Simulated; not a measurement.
# Charge state 0 of Ge_Ga in GaBO3 (R-3c), part 2 of 2

Wanted: the geometry of Ge_Ga at charge 0 in GaBO3 (R-3c), and the states that it brings. We take a cell of 80 host atoms with 1 Ga taken out and 1 Ge put in.

Plane-wave PAW DFT, PBEsol; relaxation and single points of a defect supercell.

So far: The structure; Relaxation, PBEsol.

### Step 3. Single point on the relaxed structure

Level of this step: plane-wave PAW DFT, PBEsol; single point of a neutral defect supercell on the structure relaxed with PBEsol.

The relaxed structure is kept and the sampling changed to a 2×2×2 shifted mesh. This run also reports how far each state near the gap is spread, and the spin density at the nuclei.

The sampling is now a 2×2×2 shifted mesh.

The input, q0_M1.point/input.yaml:

```yaml
crystal:
  checkpoint: "../q0_M1.relax.run"
  host: checkpoint
basis:
  ecutwfc: 420
  xc_grid: 2
hamiltonian:
  xc: pbesol
kpoints:
  mp_grid: { grid: [2, 2, 2], shift: [0.5, 0.5, 0.5] }
magnetization:
  spin_polarized: true
  initial_magnetization: 1
  spin_locking: { lock_magnetization: hard }
scf:
  occupations: { method: fermi_dirac, width: 0.01 }
  max_iter: 80
output:
  forces: true
  eigenvalues: true
  charged_corrections:
    epsilon: [3.9, 3.9, 3.48]
    static_epsilon: [10.39, 10.39, 11.08]
    defect_position: [0.5, 0.5, 0.5]
  eigenstates: { localisation: true }
  populations: true
  efg: {}
  band_densities: [{ bands: [v1, v1] }, { bands: [c1, c1] }]
  write_density: true
  write_potential: true
  volumetric_format: npy
checkpoint:
  read: "../q0_M1.relax.run"
  write: "../q0_M1.point.run"
  compress: false
  write_wavefunctions: false
  write_every: 100000
```

The run is started by

```console
$ dft run input.yaml --threads 4 --pin off --max-ram 7536MiB --backend cpu --events-out ev --progress --plain --runs-dir out
```

Numbers of over 12 decimals in the logs are rounded to 6 here.

Output:

```text
[...]
crystal.checkpoint: the structure is that of <dir>, a `relax` run, at its step 5: its result, under pbesol at a charge of 0 e; 80 atoms read, 0 with a starting moment; crystal.structure_sha256 for this input is
[...]
Crystal: 80 atoms, lattice volume = 688.139 Å³
Basis set: ecut = 420 eV, 13447 PW (Γ), exchange–correlation on 150×150×150 points (8 copies of the dense FFT grid, shifted against one another)
Bands: 353, of which v1, the nominal top of the filled ones, is band 273 counted from 1 (272 counted from 0)
Symmetry: 1 space group operations
[...]
k-points: 4 of 8 (time reversal used)
[...]
Stability of the state it starts from, as read at its close in the collinear treatment: not read negative (Ritz values of 1 − χ₀K, real part plus size of imaginary part, from 1.0 to 1.3, by its mixing steps under no symmetry); [...]
Starting moments: Σ|m| = 1 μB on 80 of 80 sites; this step starts from the density that it was given
[...]
iter 1 solved again at ethr=3.04e-6 eV; its pass at ethr=3.10e-3 eV (dr2=1.66e-2 eV) is discarded
[...]
SCF iter   8: F=-89815.140208 eV  HF=-89815.140208 eV  |F-HF|=2.72e-9  |Δ(HF+E_count)|=   1.79e-9  Δρ=4.89e-7 (↑4.48e-7 ↓4.89e-7)  dr2=4.39e-9  dr2_m=6.82e-11  M=1.000 μB ∫|m|=1.109 μB  ethr=6.29e-12  ⟨swp⟩=7.6  Hψ=13815  notcnv=0
SCF 1 converged in 8 iterations: F = -89815.140208 eV  dr2 = 4.39e-9
[...]
SCF converged after 8 iterations
[...]
Magnetization: 1.0000 μB (273.0000 up, 272.0000 down)
Absolute magnetization: 1.0494 μB (∫|ρ↑−ρ↓|, with the PAW one-centre terms)
[...]
Per-site moments (μB) at R_I (Å): [(0.000371753, 0.819299), (-9.827096092041861e-7, 0.821313), (0.000225262, 0.569644), [... 77 left out ...]
Free energy (F): -89815.140208 eV
[...]
Internal energy: -89815.140208 eV  (E = F + TS)
E sigma→0 (E₀):  -89815.140208 eV
Fermi energy:    10.982418 (↑ 11.512049, ↓ 9.326114) eV
[...]
--- Forces (eV/Å), atoms counted from 1 ---
  atom   1  Ga     0.00082698     0.00071221    -0.00253182
  atom   2  Ga    -0.00021905     0.00077757     0.00045120
  [... 12 atoms left out ...]
  atom  15  O      0.16287526    -0.12321421    -0.12512961
  [... 11 atoms left out ...]
  atom  27  O     -0.18582092    -0.08031210    -0.12457463
  [... 5 atoms left out ...]
  atom  33  B      0.04399297     0.08781441     0.00396019
  [... 4 atoms left out ...]
  atom  38  O     -0.02524026    -0.20317241     0.12542571
  [... 7 atoms left out ...]
  atom  46  O      0.02321544     0.20252550    -0.12672473
  [... 6 atoms left out ...]
  atom  53  B     -0.09923673    -0.00721472     0.00406846
  [... 5 atoms left out ...]
  atom  59  O      0.18881563     0.08144793     0.12645053
  [... 3 atoms left out ...]
  atom  63  B      0.05465788    -0.08431091     0.00328058
  [... 6 atoms left out ...]
  atom  70  O     -0.16383391     0.12308355     0.12766113
  [... 1 atom left out ...]
  atom  72  Ge    -0.00054949    -0.00118136    -0.00266796
  [... 8 atoms left out ...]
  max |Σ_I F_I| component: 1.01e-6 eV/Å
--- PAW observables at the nuclei: V_zz in 10²¹ V/m², potentials from the cell's mean, atoms counted from 1 ---
  [... 28 lines on atoms farther from the defect left out ...]
  atom  15  O  V_zz =    -9.266612   η = 0.0435   by run symmetry: allowed
            electrostatic potential = -623.857721 V   contact ρ = 2142.314643 e/Å³   contact ρ_s (e/Å³): all electrons +1.185517, valence +1.272067
  [... 22 lines on atoms farther from the defect left out ...]
  atom  27  O  V_zz =    -9.264978   η = 0.0437   by run symmetry: allowed
[...]
atom  33  B  V_zz =    +2.610954   η = 0.0395   by run symmetry: allowed
[...]
atom  38  O  V_zz =    -9.265361   η = 0.0438   by run symmetry: allowed
[...]
atom  46  O  V_zz =    -9.268159   η = 0.0435   by run symmetry: allowed
[...]
atom  53  B  V_zz =    +2.610909   η = 0.0396   by run symmetry: allowed
[...]
atom  59  O  V_zz =    -9.267624   η = 0.0433   by run symmetry: allowed
[...]
atom  63  B  V_zz =    +2.611046   η = 0.0399   by run symmetry: allowed
[...]
atom  70  O  V_zz =    -9.268646   η = 0.0437   by run symmetry: allowed
[...]
atom  72  Ge V_zz =    -1.754249   η = 0.0052   by run symmetry: allowed
[...]
--- Band table (eV; the first three rows and the last of 8) ---
[...]
[... further k-points left out ...]
--- Löwdin populations: 80 sites ---
  site symbol       q [e]    m [muB]
     0     Ga     11.9719     0.0012
     1     Ga     11.9699     0.0000
  [... 12 atoms left out ...]
    14      O      6.4890     0.0658
  [... 11 atoms left out ...]
    26      O      6.4890     0.0658
  [... 5 atoms left out ...]
    32      B      2.4214     0.0059
  [... 4 atoms left out ...]
    37      O      6.4890     0.0658
  [... 7 atoms left out ...]
    45      O      6.4890     0.0658
  [... 6 atoms left out ...]
    52      B      2.4214     0.0059
  [... 5 atoms left out ...]
    58      O      6.4890     0.0657
  [... 3 atoms left out ...]
    62      B      2.4214     0.0059
  [... 6 atoms left out ...]
    69      O      6.4890     0.0658
  [... 1 atom left out ...]
    71     Ge     12.8149     0.4291
  [... 8 atoms left out ...]
  spilling = 0.004498 (of n_electrons = 545.000000)
--- Band densities, each state counted as filled ---
  window                                       electrons  max residual (eV)  cut levels
  bands: [v1, v1]                    1.000000 + 1.000000             2.0e-4           0
  bands: [c1, c1]                    1.000000 + 1.000000             4.8e-4           0
```

Wall time 2.9 min (4 threads of Arm Neoverse V2, shared host); peak memory 5 GiB.

Under PBEsol at a 2×2×2 shifted mesh the largest force component on this structure is 0.20 eV/Å, so it isn't at rest in these settings.

From eigenstates.tsv, first k-point; energies on the run's zero. The participation number counts the atoms that a state is spread over, of 80; bands count from 0.

```tsv
spin	band	energy (eV)	occupation	participation	largest share on	share
down	266	7.513	1.00	36.0	O58	0.05
down	267	7.516	1.00	28.8	O27	0.07
down	268	7.517	1.00	28.7	O15	0.06
down	269	7.550	1.00	27.9	O28	0.06
down	270	7.605	1.00	40.5	O27	0.04
down	271	7.605	1.00	40.5	O46	0.04
down	272	11.040	0.00	9.4	Ge72	0.28
down	273	12.127	0.00	56.2	Ga2	0.05
down	274	12.634	0.00	54.1	Ga12	0.04
down	275	13.446	0.00	51.7	Ga61	0.04
down	276	13.446	0.00	51.7	Ga21	0.05
up	267	7.495	1.00	31.9	O18	0.06
up	268	7.504	1.00	36.3	O58	0.05
up	269	7.542	1.00	27.7	O28	0.06
up	270	7.591	1.00	40.4	O19	0.04
up	271	7.591	1.00	40.4	O56	0.03
up	272	10.695	1.00	8.2	Ge72	0.30
up	273	12.099	0.00	57.7	Ga2	0.05
up	274	12.591	0.00	55.8	Ga12	0.04
up	275	13.419	0.00	51.6	Ga61	0.04
up	276	13.419	0.00	51.7	Ga21	0.05
up	277	13.527	0.00	45.6	B73	0.05
```

Under PBEsol at the first k-point of a 2×2×2 shifted mesh, the highest filled state is spin up, spread over 8 of 80 atoms, and the lowest empty one, 0.35 eV above it, is spin down, spread over 9 of 80 atoms.

Valence electrons by atom (Löwdin), nearest atoms first, with the excess over far atoms of the same element, which can also hold differences between inequivalent host sites (the log counts sites from 0):

```tsv
atom	distance from the centre (Å)	electrons	excess
Ge72	0.00	12.815	-
O15	2.05	6.489	0.002
O27	2.05	6.489	0.002
O46	2.05	6.489	0.002
O38	2.05	6.489	0.002
O70	2.05	6.489	0.002
O59	2.05	6.489	0.002
B33	2.92	2.421	0.006
```

The largest moments in the atoms' spheres: Ge72 0.23, O27 0.05, O15 0.05, O70 0.05, O38 0.05, O46 0.05 μB.

Isotropic hyperfine couplings from the contact spin densities (Fermi contact term with core polarisation, no dipolar part), the largest:

```tsv
atom	isotope	distance from the centre (Å)	contact spin density (e/Å³)	A (MHz)
Ge72	73Ge	0.00	63.4	-1469.8
O38	17O	2.05	1.19	-106.5
O15	17O	2.05	1.19	-106.5
O27	17O	2.05	1.19	-106.5
O70	17O	2.05	1.19	-106.5
O46	17O	2.05	1.18	-106.4
O59	17O	2.05	1.18	-106.4
Ga21	69Ga	3.57	0.463	73.8
Ga61	69Ga	3.57	0.463	73.8
Ga31	69Ga	3.57	0.463	73.8
```

Spin density in the ac plane at fractional y = 0.500, through the centre, with atoms of O and Ga and Ge within 0.45 Å of it.

Ten even steps from '_' (-0.20 e/Å³) to '@' (0.14 e/Å³), each cell a mean:
```
++++++++++++++++++++++++++++++++++++++++++++++++++++++++++++
++++++++++++++++****++++++++++++++++++++++++++++++++++++++++
++++++++++++++++********++++++++++++++++++++++++++++++++++++
++++++++++++++++**********++++++++++++++++++++++++++++++++++
++++++++++++++++++**********++++++++++++++++++++++++++++++++
++++++++++++++++++****##**++++++++++++++++++++++++++++++++++
++++++++++++++++++++**@@@@****++++++++++++++++++++++++++++++
++++++++++++++++++++****%%##**++++++++++++++++++++++++++++++
++++++++++++++++++************++++++++++++++++++++++++++++++
++++++++++++++++++++**##%%%%##****++++++++++++++++++++++++++
++++++++++++++++++++****%%%%##%%##**++++++++++++++++++++++++
++++++++++++++++++++++**##%%..__####**++++++++++++++++++++++
++++++++++++++++++++++++**####::++%%##**++++++++++++++++++++
++++++++++++++++++++++++++**##%%%%@@%%**++++++++++++++++++++
++++++++++++++++++++++++++++******####****++++++++++++++++++
++++++++++++++++++++++++++++++++**********++++++++++++++++++
++++++++++++++++++++++++++++++****@@@@****++++++++++++++++++
++++++++++++++++++++++++++++++++****%%##**++++++++++++++++++
++++++++++++++++++++++++++++++++++********++++++++++++++++++
++++++++++++++++++++++++++++++++++**********++++++++++++++++
++++++++++++++++++++++++++++++++++++**********++++++++++++++
++++++++++++++++++++++++++++++++++++++********++++++++++++++
++++++++++++++++++++++++++++++++++++++++++++++++++++++++++++
++++++++++++++++++++++++++++++++++++++++++++++++++++++++++++
```
Columns run along a (10.8 Å), rows up along c (10.8 Å). Atoms in or near the plane, at fractional coordinates: O at (0.12, 0.28), O at (0.13, 0.78), Ga at (0.00, 0.00), O at (0.37, 0.22), Ga at (0.00, 0.50), O at (0.37, 0.73), O at (0.63, 0.27), O at (0.63, 0.78), Ga at (0.50, 0.00), O at (0.87, 0.22), Ge at (0.50, 0.50), O at (0.88, 0.72).

Valence density in the ac plane at fractional y = 0.500, through the centre, with atoms of O and Ga and Ge within 0.45 Å of it. It is the smooth field of the valence electrons, not physical close to the nuclei.

Ten steps, logarithmic in the rise over the least value, from '_' (0 e/Å³) to '@' (30 e/Å³), each cell a mean:
```
@@%%==........__________..::**@@%%==........________....::**
--==--..____..______________..--==--..____..______________..
..::::..______________________..::::..______________________
..----::..______..::::..______..----::..______..::....______
..--++++==..____..--====::____..--++++==::____..--==--::____
__::++****==..__..--++**++::____::++****==..__..--++**++::__
____::==++==::____..==++**==::____::==++==::____..==****==::
______..::--::..____..--====::..____..::--::..____..--====::
..________....________..::::::..________......______..::::::
..____________________..::::::..______________________..::::
++::____________........::++##++::____________........::++##
@@**::......______......::++@@@@**::......______........++@@
@@%%==........__________..::**@@%%==........__________..::**
--==--..____..______________..====--..____..______________..
..::::..______________________..::::..______________________
..----::..______..::....______..::--::..______..::....______
..--++++==..____..--==--..____..--++++--..____..--==--::____
__::++****==..__..--++**++::____::++****==..__..--++**++::__
____::==++==::____..==****==::____::++++==::____..==****==::
______..::--::..____..--++==::______::----::..____..--++==::
..________....________..::::::..________......______..::::::
..______________________..::::..______________________..::::
++::____________........::++##++::____________........::++##
@@**::......______........++@@@@**::......______......::++@@
```
Columns run along a (10.8 Å), rows up along c (10.8 Å). Atoms in or near the plane, at fractional coordinates: O at (0.12, 0.28), O at (0.13, 0.78), Ga at (0.00, 0.00), O at (0.37, 0.22), Ga at (0.00, 0.50), O at (0.37, 0.73), O at (0.63, 0.27), O at (0.63, 0.78), Ga at (0.50, 0.00), O at (0.87, 0.22), Ge at (0.50, 0.50), O at (0.88, 0.72).

Electrostatic potential energy in the ac plane at fractional y = 0.500, through the centre, with atoms of O and Ga and Ge within 0.45 Å of it. With pseudopotentials it is smooth inside the atoms' cores, unlike the true potential.

Ten even steps from '0' (-32 eV) to '9' (14 eV), each cell a mean:
```
444799999999864444799999999864
544689999999987544689999999987
876789999999999876789999999999
976799999889999975799999889999
961159999634899961159999645899
983005999710289983005999710389
998302899950039998312899940039
999976899997348999977899996338
999998899998778999998899998778
799999999997545799999999997656
468999999997411258999999997544
446899999998620015899999998644
444799999999851002699999999864
444689999999986322589999999987
876789999999999866789999999999
975799999889999986799999889999
951159999645999961269999645899
983005999610389982005999610389
998312899940049998303899940039
999876899996238999866899996338
999998899998778999998899998778
799999999997556799999999997556
468999999998544468999999997544
446899999999644446899999998644
```
Columns run along a (10.8 Å; values clipped at the 3rd and 97th percentile), rows up along c (10.8 Å). Atoms in or near the plane, at fractional coordinates: O at (0.12, 0.28), O at (0.13, 0.78), Ga at (0.00, 0.00), O at (0.37, 0.22), Ga at (0.00, 0.50), O at (0.37, 0.73), O at (0.63, 0.27), O at (0.63, 0.78), Ga at (0.50, 0.00), O at (0.87, 0.22), Ge at (0.50, 0.50), O at (0.88, 0.72).

### Step 4. What came out

| Quantity | Value |
| --- | --- |
| charge | 0 |
| total moment | 1.00 μB, locked in the input |
| energy gained in the first finished relaxation of this state as set up | 2.50 eV, from the randomly displaced start |
| largest displacement from the ideal sites | 0.06 Å |
| neighbours of Ge72 | O 2.05, O 2.05, O 2.05, O 2.05, O 2.05, O 2.05 Å |
| move of Ge72 off its site | 0.00 Å |
| highest filled state at the first k-point | spin up, spread over 8 of 80 atoms |
| lowest empty state at the first k-point | 0.35 eV above it, spin down, spread over 9 of 80 atoms |
| largest moment in an atom's sphere | 0.23 μB on Ge72 |

**Reading.** At charge 0 the cell relaxes by 2.50 eV from its start (a figure that depends in part on that start) in its first finished relaxation; after the last one (PBEsol) atoms stand up to 0.06 Å from the ideal sites; at the first k-point the highest filled state is spread over 8 of 80 atoms and the lowest empty one lies 0.35 eV above it. place-levels (PBEsol) holds charge 0 at 1 μB, and puts (+1/0) at 3.51 eV above the valence top, with a gap of 4.17 eV. The energy fell by 2.497 eV from the randomly displaced start; against the sites as typed, O27 ends farthest off, by 0.06 Å, once the mean shift is taken out. Limits: PBEsol makes the gap too small and tends to spread out bound carriers; force components of up to 0.20 eV/Å remain in a run at the final settings.

[Logs are printed without paths, hosts, clocks, repeated set-up lines and the standing remarks that a program may print on its own settings, such as how far it seeks lower states.]

[Hosts, paths, dates, database ids (printed as entryN), source tags and the programs' standing remarks are cut or masked in the printed files.]

[A defect's name tells the site on which it was built; relaxed atoms can leave that site.]

[For some hosts the program warned that the k-mesh of the response run may be too coarse for force constants and the static dielectric constant; such warnings are not shown here.]
